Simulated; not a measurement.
# Angle-resolved view of the (100) face of wurtzite AlN (12-atom slab)

Wanted: the bands by layer, the work function or ionisation potential, and valence spectra of the (100) face of wurtzite AlN (12-atom slab).

Calculated with an electronic-structure code; DFT, PBEsol, plane-wave PAW, scalar-relativistic; PAW set soft_1.

**1. The structure**

The cell holds 12 atoms: 6 N and 6 Al. Its edges and angles: a = 3.113 Å, b = 4.981 Å, c = 19.291 Å, α = 90.0°, β = 90.0°, γ = 90.0°. It derives from AlN. How the cell was made: stoichiometric; both faces alike; atoms in the cell: 12. Regions: L1, 2 atoms (1 Al and 1 N); L2, 2 atoms (1 N and 1 Al); L3, 2 atoms (1 Al and 1 N); mid, 2 atoms (1 Al and 1 N); rest, 4 atoms (2 Al and 2 N). Vacuum lies along c.

As a file:

```xyz
12
Lattice="3.1130 0.0000 0.0000 0.0000 4.9810 0.0000 0.0000 0.0000 19.2905" Properties=species:S:1:pos:R:3
N     1.5565    0.5977   12.7905
Al    1.5565    2.4905   12.7905
Al    3.1130    0.0000   11.8919
N     3.1130    3.0882   11.8919
Al    3.1130    2.4905   10.0946
N     3.1130    0.5977   10.0946
Al    1.5565    0.0000    9.1959
N     1.5565    3.0882    9.1959
Al    1.5565    2.4905    7.3986
N     1.5565    0.5977    7.3986
N     3.1130    3.0882    6.5000
Al    3.1130    0.0000    6.5000
```

**2. Relaxing the atoms**

Levels and vacuum steps follow bond lengths, so the atoms are relaxed first. 4 atoms are held to stand for the bulk.

File input.yaml:

```yaml
crystal:
  lattice:
    - [3.113, 0.0, 0.0]
    - [0.0, 4.981, 0.0]
    - [0.0, 0.0, 19.290519858]
  atoms:
    - { symbol: "N", position: [0.5, 0.12, 0.663046924] }
    - { symbol: Al, position: [0.5, 0.5, 0.663046924] }
    - { symbol: Al, position: [1.0, 0.0, 0.616462089] }
    - { symbol: "N", position: [1.0, 0.62, 0.616462089] }
    - { symbol: Al, position: [1.0, 0.5, 0.523292418] }
    - { symbol: "N", position: [1.0, 0.12, 0.523292418] }
    - { symbol: Al, position: [0.5, 0.0, 0.476707582] }
    - { symbol: "N", position: [0.5, 0.62, 0.476707582] }
    - { symbol: Al, position: [0.5, 0.5, 0.383537911] }
    - { symbol: "N", position: [0.5, 0.12, 0.383537911] }
    - { symbol: "N", position: [1.0, 0.62, 0.336953076] }
    - { symbol: Al, position: [1.0, 0.0, 0.336953076] }
kpoints:
  mp_grid: { grid: [8, 4, 1] }
scf:
  occupations: { method: fermi_dirac, width: 0.02 }
  n_extra_bands: 11
hamiltonian:
  xc: pbesol
  pseudopotentials: { kind: paw, paw: { folder: soft_1 }, xc_functional: pbe }
output:
  forces: true
  write_potential: true
  volumetric_format: []
relax:
  f_tol: 0.03
  max_steps: 45
  constraints: [{ sites: [4, 5, 6, 7] }]
```

Command:

```bash
> dft run input.yaml --threads 4 --pin off --max-ram 11264MiB --backend cpu --events-out ev --progress --plain --runs-dir out
```

Numbers of over 12 decimals in the logs are rounded to 6 here.

Log:

```text
scf.n_extra_bands = 11 over 24 filled bands (N_el = 48.0): the run solves 35 bands
Engine: dft, aarch64-unknown-linux-gnu
Pseudopotentials: kind: paw
Pseudopotential: N, paw, valence charge 5, recommended cutoff 420 eV (normal), soft_1/N.paw
Pseudopotential: Al, paw, valence charge 3, recommended cutoff 420 eV (normal), soft_1/Al.paw
Functional definition: PBEsol
  exchange = pbesol_x
  correlation = pbesol_c
Crystal: 12 atoms, lattice volume = 299.116 Å³
Basis set: ecut = 420 eV, 5895 PW (Γ), exchange–correlation on 48×72×270 points (8 copies of the dense FFT grid, shifted against one another)
Bands: 35, of which v1, the nominal top of the filled ones, is band 24 counted from 1 (23 counted from 0)
Symmetry: 4 space group operations
Space group: Pmn21 (ITA 31), of the structure as read, at distance tolerance 6.7e-5 Å
k-points: 15 of 32 (time reversal used)
Non-local potential: N, projectors of the file, l = 0: 2, l = 1: 2, l = 2: 1
Non-local potential: Al, projectors of the file, l = 0: 2, l = 1: 2, l = 2: 1
PAW form: soft (Blöchl's): semilocal exchange-correlation on the pseudo side does not see the compensation charge
PAW frozen core: N, regenerated for the run's functional, and the local potential with it (the file was generated under x = pbe(κ = 0.804, μ = 0.219515), c = pbe(β = 0.066725))
PAW frozen core: Al, regenerated for the run's functional, and the local potential with it (the file was generated under x = pbe(κ = 0.804, μ = 0.219515), c = pbe(β = 0.066725))
PAW one-centre angular grid: N, 110 points (default); XC on 64 Gauss nodes
PAW one-centre angular grid: Al, 110 points (default); XC on 64 Gauss nodes
Initial density: superposition of atomic densities (neutral atoms: chi_scale 0, normalization atom)
Initial wavefunctions: pseudopotential atomic-orbital guess
Functional: x = pbesol(κ = 0.804, μ = 0.123457), c = pbesol(β = 0.046)
SCF iter   1: F=—  HF=-5447.385055 eV  |F-HF|=—  |Δ(HF+E_count)|=         —  Δρ=1.14e-1  dr2=5.51e1  ethr=3.10e-3  ⟨swp⟩=8.9  Hψ=2988  notcnv=0  defer=5
preconditioner: auto → Resta (q_TF=auto, 2.011 Å⁻¹)  ε∞=2.2  [insulator: Δε(μ)=4.573 eV  Ē_g=13.612 eV  σ=0.020 eV  W_gap=1.00  n_scr=30 (ndim 8)  ℏωp=14.9 eV  f_vac=0.462  D(μ)=0.00/eV (n_scr^D=0)  ε∞_Penn≈2.2  vacuum switching on, ρ_ref=1.3e-2 e/Å³]
SCF iter   2: F=—  HF=-5431.471950 eV  |F-HF|=—  |Δ(HF+E_count)|=    1.59e1  Δρ=4.81e-2  dr2=3.69e0  ethr=3.10e-3  ⟨swp⟩=5.1  Hψ=1690  notcnv=0  defer=52
SCF iter   3: F=—  HF=-5430.579237 eV  |F-HF|=—  |Δ(HF+E_count)|=   8.93e-1  Δρ=1.87e-2  dr2=9.24e-1  ethr=3.10e-3  ⟨swp⟩=2.1  Hψ=1058  notcnv=0  defer=52
SCF iter   4: F=—  HF=-5430.535188 eV  |F-HF|=—  |Δ(HF+E_count)|=   4.40e-2  Δρ=1.69e-2  dr2=1.05e0  ethr=1.92e-3  ⟨swp⟩=3.7  Hψ=955  notcnv=0  defer=52
SCF iter   5: F=—  HF=-5430.332934 eV  |F-HF|=—  |Δ(HF+E_count)|=   2.02e-1  Δρ=2.29e-3  dr2=2.73e-2  ethr=1.92e-3  ⟨swp⟩=3.1  Hψ=985  notcnv=0  defer=52
SCF iter   6: F=—  HF=-5430.332296 eV  |F-HF|=—  |Δ(HF+E_count)|=   6.38e-4  Δρ=1.13e-3  dr2=1.37e-2  ethr=5.68e-5  ⟨swp⟩=4.7  Hψ=1139  notcnv=0  defer=52
SCF iter   7: F=—  HF=-5430.329575 eV  |F-HF|=—  |Δ(HF+E_count)|=   2.72e-3  Δρ=3.64e-4  dr2=1.38e-3  ethr=2.86e-5  ⟨swp⟩=4.1  Hψ=908  notcnv=0  defer=52
SCF iter   8: F=—  HF=-5430.329431 eV  |F-HF|=—  |Δ(HF+E_count)|=   1.45e-4  Δρ=1.58e-4  dr2=8.79e-5  ethr=2.88e-6  ⟨swp⟩=3.1  Hψ=760  notcnv=0  defer=52
SCF iter   9: F=-5430.329413 eV  HF=-5430.329424 eV  |F-HF|=1.08e-5  |Δ(HF+E_count)|=   6.66e-6  Δρ=3.84e-5  dr2=1.66e-5  ethr=4.69e-8  ⟨swp⟩=12.2  Hψ=4908  notcnv=0
SCF 1 converged in 9 iterations: F = -5430.329413 eV  dr2 = 1.66e-5
  greatest PAW one-centre occupation: 0.791 electrons in one spin orbital (limit 2), on the N atom at site 9 (counted from 0), in its partial waves of l = 0
relax step   1: F+E_penalty+E_count = -5430.32941337 eV  Δ(F+E_penalty+E_count) = +0.000e0 eV  max|allowed force component| = 1.954e0 eV/Å  Δτ_max = 0.0000 Å  (9 SCF iters, dr2 threshold 2.25e-5 eV, accepted)
Initial density: handed on by an earlier stage of this run
Initial wavefunctions: those handed on with the density
iter 1 solved again at ethr=3.31e-4 eV; its pass at ethr=3.10e-3 eV (dr2=1.59e-1 eV) is discarded
SCF iter   1: F=—  HF=-5431.028785 eV  |F-HF|=—  |Δ(HF+E_count)|=         —  Δρ=6.86e-3  dr2=1.59e-1  ethr=3.31e-4  ⟨swp⟩=2.3  Hψ=2682  notcnv=0  defer=60
preconditioner: auto → Resta (q_TF=auto, 2.011 Å⁻¹)  ε∞=2.7  [insulator: Δε(μ)=2.257 eV  Ē_g=11.316 eV  σ=0.020 eV  W_gap=1.00  n_scr=30 (ndim 8)  ℏωp=14.9 eV  f_vac=0.505  D(μ)=0.00/eV (n_scr^D=0)  ε∞_Penn≈2.7  vacuum switching on, ρ_ref=9.3e-3 e/Å³]
SCF iter   2: F=—  HF=-5431.003070 eV  |F-HF|=—  |Δ(HF+E_count)|=   2.57e-2  Δρ=3.39e-3  dr2=3.68e-2  ethr=3.31e-4  ⟨swp⟩=2.5  Hψ=889  notcnv=0  defer=60
SCF iter   3: F=—  HF=-5430.999887 eV  |F-HF|=—  |Δ(HF+E_count)|=   3.18e-3  Δρ=1.65e-3  dr2=9.41e-3  ethr=7.67e-5  ⟨swp⟩=2.8  Hψ=972  notcnv=0  defer=64
SCF iter   4: F=—  HF=-5431.000584 eV  |F-HF|=—  |Δ(HF+E_count)|=   6.97e-4  Δρ=9.10e-4  dr2=2.76e-3  ethr=1.96e-5  ⟨swp⟩=3.1  Hψ=888  notcnv=0  defer=64
SCF iter   5: F=—  HF=-5431.000544 eV  |F-HF|=—  |Δ(HF+E_count)|=   3.99e-5  Δρ=1.94e-4  dr2=1.85e-4  ethr=5.75e-6  ⟨swp⟩=2.0  Hψ=846  notcnv=0  defer=64
SCF iter   6: F=-5431.000652 eV  HF=-5431.000643 eV  |F-HF|=8.87e-6  |Δ(HF+E_count)|=   9.91e-5  Δρ=6.28e-5  dr2=2.03e-5  ethr=2.08e-7  ⟨swp⟩=10.9  Hψ=4677  notcnv=0
SCF 2 converged in 6 iterations: F = -5431.000652 eV  dr2 = 2.03e-5
relax step   2: F+E_penalty+E_count = -5431.00065158 eV  Δ(F+E_penalty+E_count) = -6.712e-1 eV  max|allowed force component| = 1.040e0 eV/Å  Δτ_max = 0.1597 Å  (6 SCF iters, dr2 threshold 1.00e-4 eV, accepted)
SCF iter   1: F=—  HF=-5431.352968 eV  |F-HF|=—  |Δ(HF+E_count)|=         —  Δρ=9.54e-3  dr2=3.41e-1  ethr=1.76e-3  ⟨swp⟩=3.3  Hψ=1510  notcnv=0  defer=77
preconditioner: auto → Resta (q_TF=auto, 2.011 Å⁻¹)  ε∞=2.7  [insulator: Δε(μ)=2.675 eV  Ē_g=11.522 eV  σ=0.020 eV  W_gap=1.00  n_scr=30 (ndim 8)  ℏωp=14.9 eV  f_vac=0.510  D(μ)=0.00/eV (n_scr^D=0)  ε∞_Penn≈2.7  vacuum switching on, ρ_ref=9.6e-3 e/Å³]
SCF iter   2: F=—  HF=-5431.260595 eV  |F-HF|=—  |Δ(HF+E_count)|=   9.24e-2  Δρ=3.87e-3  dr2=5.74e-2  ethr=7.11e-4  ⟨swp⟩=2.9  Hψ=1087  notcnv=0  defer=72
SCF iter   3: F=—  HF=-5431.249250 eV  |F-HF|=—  |Δ(HF+E_count)|=   1.13e-2  Δρ=1.84e-3  dr2=1.06e-2  ethr=1.19e-4  ⟨swp⟩=2.0  Hψ=850  notcnv=0  defer=72
SCF iter   4: F=—  HF=-5431.247647 eV  |F-HF|=—  |Δ(HF+E_count)|=   1.60e-3  Δρ=4.63e-4  dr2=5.99e-4  ethr=2.21e-5  ⟨swp⟩=2.1  Hψ=917  notcnv=0  defer=72
SCF iter   5: F=—  HF=-5431.247831 eV  |F-HF|=—  |Δ(HF+E_count)|=   1.83e-4  Δρ=2.36e-4  dr2=1.86e-4  ethr=1.25e-6  ⟨swp⟩=2.1  Hψ=909  notcnv=0  defer=72
SCF iter   6: F=-5431.247833 eV  HF=-5431.247833 eV  |F-HF|=1.22e-7  |Δ(HF+E_count)|=   2.53e-6  Δρ=5.88e-5  dr2=1.07e-5  ethr=1.41e-7  ⟨swp⟩=10.8  Hψ=4727  notcnv=0
SCF 3 converged in 6 iterations: F = -5431.247833 eV  dr2 = 1.07e-5
  greatest PAW one-centre occupation: 0.794 electrons in one spin orbital (limit 2), on the N atom at site 10 (counted from 0), in its partial waves of l = 0
relax step   3: F+E_penalty+E_count = -5431.24783318 eV  Δ(F+E_penalty+E_count) = -2.472e-1 eV  max|allowed force component| = 8.103e-1 eV/Å  Δτ_max = 0.1049 Å  (6 SCF iters, dr2 threshold 6.76e-5 eV, accepted)
SCF iter   1: F=—  HF=-5431.299362 eV  |F-HF|=—  |Δ(HF+E_count)|=         —  Δρ=2.98e-3  dr2=4.05e-2  ethr=9.13e-4  ⟨swp⟩=3.1  Hψ=1197  notcnv=0  defer=72
preconditioner: auto → Resta (q_TF=auto, 2.011 Å⁻¹)  ε∞=2.7  [insulator: Δε(μ)=2.549 eV  Ē_g=11.493 eV  σ=0.020 eV  W_gap=1.00  n_scr=30 (ndim 8)  ℏωp=14.9 eV  f_vac=0.509  D(μ)=0.00/eV (n_scr^D=0)  ε∞_Penn≈2.7  vacuum switching on, ρ_ref=9.6e-3 e/Å³]
SCF iter   2: F=—  HF=-5431.286391 eV  |F-HF|=—  |Δ(HF+E_count)|=   1.30e-2  Δρ=1.17e-3  dr2=5.24e-3  ethr=8.44e-5  ⟨swp⟩=2.8  Hψ=1052  notcnv=0  defer=73
SCF iter   3: F=—  HF=-5431.285024 eV  |F-HF|=—  |Δ(HF+E_count)|=   1.37e-3  Δρ=7.36e-4  dr2=1.61e-3  ethr=1.09e-5  ⟨swp⟩=2.1  Hψ=865  notcnv=0  defer=73
SCF iter   4: F=—  HF=-5431.284704 eV  |F-HF|=—  |Δ(HF+E_count)|=   3.21e-4  Δρ=1.94e-4  dr2=1.12e-4  ethr=3.35e-6  ⟨swp⟩=2.1  Hψ=783  notcnv=0  defer=73
SCF iter   5: F=-5431.284688 eV  HF=-5431.284699 eV  |F-HF|=1.06e-5  |Δ(HF+E_count)|=   4.99e-6  Δρ=7.81e-5  dr2=2.14e-5  ethr=2.08e-7  ⟨swp⟩=10.6  Hψ=4654  notcnv=0
SCF 4 converged in 5 iterations: F = -5431.284688 eV  dr2 = 2.14e-5
  greatest PAW one-centre occupation: 0.793 electrons in one spin orbital (limit 2), on the N atom at site 10 (counted from 0), in its partial waves of l = 0
relax step   4: F+E_penalty+E_count = -5431.28468810 eV  Δ(F+E_penalty+E_count) = -3.685e-2 eV  max|allowed force component| = 7.337e-2 eV/Å  Δτ_max = 0.0349 Å  (5 SCF iters, dr2 threshold 1.00e-4 eV, accepted)
SCF iter   1: F=—  HF=-5431.286663 eV  |F-HF|=—  |Δ(HF+E_count)|=         —  Δρ=5.97e-4  dr2=1.60e-3  ethr=5.54e-5  ⟨swp⟩=3.3  Hψ=1221  notcnv=0  defer=71
preconditioner: auto → Resta (q_TF=auto, 2.011 Å⁻¹)  ε∞=2.7  [insulator: Δε(μ)=2.497 eV  Ē_g=11.474 eV  σ=0.020 eV  W_gap=1.00  n_scr=30 (ndim 8)  ℏωp=14.9 eV  f_vac=0.508  D(μ)=0.00/eV (n_scr^D=0)  ε∞_Penn≈2.7  vacuum switching on, ρ_ref=9.5e-3 e/Å³]
SCF iter   2: F=—  HF=-5431.286106 eV  |F-HF|=—  |Δ(HF+E_count)|=   5.57e-4  Δρ=2.62e-4  dr2=3.07e-4  ethr=3.34e-6  ⟨swp⟩=2.8  Hψ=930  notcnv=0  defer=71
SCF iter   3: F=—  HF=-5431.286005 eV  |F-HF|=—  |Δ(HF+E_count)|=   1.00e-4  Δρ=1.05e-4  dr2=3.61e-5  ethr=6.39e-7  ⟨swp⟩=2.0  Hψ=730  notcnv=0  defer=71
SCF iter   4: F=—  HF=-5431.285878 eV  |F-HF|=—  |Δ(HF+E_count)|=   1.27e-4  Δρ=4.09e-5  dr2=5.64e-6  ethr=7.53e-8  ⟨swp⟩=2.0  Hψ=788  notcnv=0  defer=71
SCF iter   5: F=—  HF=-5431.285878 eV  |F-HF|=—  |Δ(HF+E_count)|=   2.29e-9  Δρ=9.56e-6  dr2=3.67e-7  ethr=1.18e-8  ⟨swp⟩=2.7  Hψ=827  notcnv=0  defer=71
SCF iter   6: F=-5431.285878 eV  HF=-5431.285878 eV  |F-HF|=2.40e-8  |Δ(HF+E_count)|=   1.93e-7  Δρ=4.67e-6  dr2=6.78e-8  ethr=2.08e-10  ⟨swp⟩=10.0  Hψ=3710  notcnv=0
SCF 5 converged in 6 iterations: F = -5431.285878 eV  dr2 = 6.78e-8
relax step   5: F+E_penalty+E_count = -5431.28587822 eV  Δ(F+E_penalty+E_count) = -1.190e-3 eV  max|allowed force component| = 2.659e-2 eV/Å  Δτ_max = 0.0073 Å  (6 SCF iters, accepted)
NSCF: frozen V_eff on 15 k-points
the band table was solved once a step of the walk had ended and its energy, with any forces and stress, was formed, with the checks that follow a solve (3951 applications of the Hamiltonian). They found nothing against the state; the energy, forces and stress were not computed again (output.eigenvalues in the input reference)
WARN: The output density's exchange-correlation potential varies sharply where the density is thin. Do not read a vacuum level from v_tot or v_xc, or from such a field of the output density. On a cell that repeats whose density bears no net charge and no dipole along the vacuum's axis use v_es (v_loc + v_h of the components); under efield.dipole_correction with no amplitude use v_es + v_field, which holds any externa [...]
SCF converged after 6 iterations
Free energy (F): -5431.285878 eV
Harris-Foulkes:  -5431.285878 eV  (|F-HF|=2.40e-8)
Internal energy: -5431.285878 eV  (E = F + TS)
E sigma→0 (E₀):  -5431.285878 eV
Fermi energy:    1.078910 eV
--- Per-component energies (eV) ---
  E_band       = -263.286484
  E_kinetic    = 930.256530
  E_local      = -16538.150455  (includes V_loc(G=0)·N_el)
  E_nonlocal   = 271.258462
  E_hartree    = 7926.381314
  E_xc         = -584.817867
  E_vxc        = -634.637145  (∫ρ·V_xc dr)
  E_paw        = -3482.280340  (= ΣΔE_a)
  E_vpaw       = -144.774930  (= ΣTr[D̂ρ^β])
  E_aug_tail   = 0.005078  (compensation charges beyond the density's cutoff)
  E_ewald      = 6045.777975
  E_core_change = 0.283427  (= ΣΔE_core)
  E_smearing   = -0.000000  (= −TS)
  E_closure    = -0.000000  (closes the sum)
  Σ components = -5431.285878   (vs F -5431.285878, Δ=0.00e0)
--- Forces (eV/Å), atoms counted from 1 ---
  atom   1  N      0.00000000    -0.00573217     0.00997180
  atom   2  Al     0.00000000    -0.00295293    -0.01329540
  atom   3  Al     0.00000000     0.00438103    -0.02658646
  atom   4  N      0.00000000     0.00785914     0.01666357
  atom   5  Al     0.00000000     0.15995479    -0.77919169
  atom   6  N      0.00000000    -0.16349562    -0.28154753
  atom   7  Al     0.00000000     0.15995479     0.77919169
  atom   8  N      0.00000000    -0.16349562     0.28154753
  atom   9  Al     0.00000000     0.00438103     0.02658646
  atom  10  N      0.00000000     0.00785914    -0.01666357
  atom  11  N      0.00000000    -0.00573217    -0.00997180
  atom  12  Al     0.00000000    -0.00295293     0.01329540
  max |Σ_I F_I| component: 2.85e-5 eV/Å
--- Band table (eV; the first three rows and the last of 15) ---
  k-point 0: bands = [... 20 lower, -0.6291, -0.5149, -0.4197, -0.2475, 2.3172, 2.9613, 4.8507, 5.2824, ... 7 higher]
  k-point 1: bands = [... 20 lower, -0.7095, -0.6037, -0.5294, -0.3305, 2.8667, 3.1455, 4.5988, 5.2081, ... 7 higher]
  k-point 2: bands = [... 20 lower, -0.7177, -0.7177, -0.4655, -0.4655, 3.1701, 3.1701, 5.0057, 5.0057, ... 7 higher]
  k-point 14: bands = [... 20 lower, -1.3024, -1.3024, -0.2308, -0.2308, 3.6909, 3.6909, 5.0965, 5.0965, ... 7 higher]
--- Relaxed structure (5 steps of the walk, 5 accepted, 0 SCFs on fresh bases) ---
  F+E_penalty+E_count = -5431.28587822 eV   max|allowed force component| = 2.659e-2 eV/Å
  atoms:
    - { symbol: N, position: [0.500000, 0.123530, 0.661121] }
    - { symbol: Al, position: [0.500000, 0.476115, 0.651092] }
    - { symbol: Al, position: [1.000000, 0.00764269, 0.620893] }
    - { symbol: N, position: [1.000000, 0.625927, 0.618470] }
    - { symbol: Al, position: [1.000000, 0.5, 0.523292418] }
    - { symbol: N, position: [1.000000, 0.12, 0.523292418] }
    - { symbol: Al, position: [0.500000, 0.0, 0.476708] }
    - { symbol: N, position: [0.500000, 0.62, 0.476708] }
    - { symbol: Al, position: [0.500000, 0.507643, 0.379107] }
    - { symbol: N, position: [0.500000, 0.125927, 0.381530] }
    - { symbol: N, position: [1.000000, 0.623530, 0.338879] }
    - { symbol: Al, position: [1.000000, -0.023885, 0.348908] }
```

Wall time 15 s (4 threads of Arm Neoverse V2, shared host); peak memory 0.6 GiB.

Step by step:

```csv
step,energy less that of the first step (eV),largest force component (eV/Å)
1,0.0000,1.9538
2,-0.6712,1.0403
3,-0.9184,0.8103
4,-0.9553,0.0734
5,-0.9565,0.0266
```

The run keeps the 4 symmetry operations that it works with, so distortions that break them were not tested.

The atoms that moved most (Å):

```csv
atom,dx,dy,dz,length
Al12,0.000,-0.119,0.231,0.259
Al2,0.000,-0.119,-0.231,0.259
Al3,0.000,0.038,0.085,0.094
Al9,0.000,0.038,-0.085,0.094
N4,0.000,0.030,0.039,0.049
N10,0.000,0.030,-0.039,0.049
N11,0.000,0.018,0.037,0.041
N1,0.000,0.018,-0.037,0.041
```

A gap read on the k-mesh alone can miss the band edges.

This step gave:

```
free energy                                                         : -5431.2859 eV
Fermi energy                                                        : 1.079 eV
symmetry operations                                                 : 4
gap on the k-mesh                                                   : 2.497 eV
ionisation potential, upper face                                    : 5.604 eV
upper vacuum level less the lowest empty level (Kohn–Sham affinity) : 3.107 eV
ionisation potential, lower face                                    : 5.604 eV
```

The relaxation ends 80 meV an atom lower, with a largest force component of 0.027 eV/Å on the free atoms.

[end of part 1 of 3]

[Logs are printed without paths, hosts, clocks, repeated set-up lines and the standing remarks that a program may print on its own settings, such as how far it seeks lower states.]

[Hosts, paths, dates, database ids (printed as entryN), source tags and the programs' standing remarks are cut or masked in the printed files.]

[Maps of the electrostatic potential energy from the program leave out the sawtooth potential of an applied field or a dipole correction, so their vacuum need not be flat; work functions include it.]
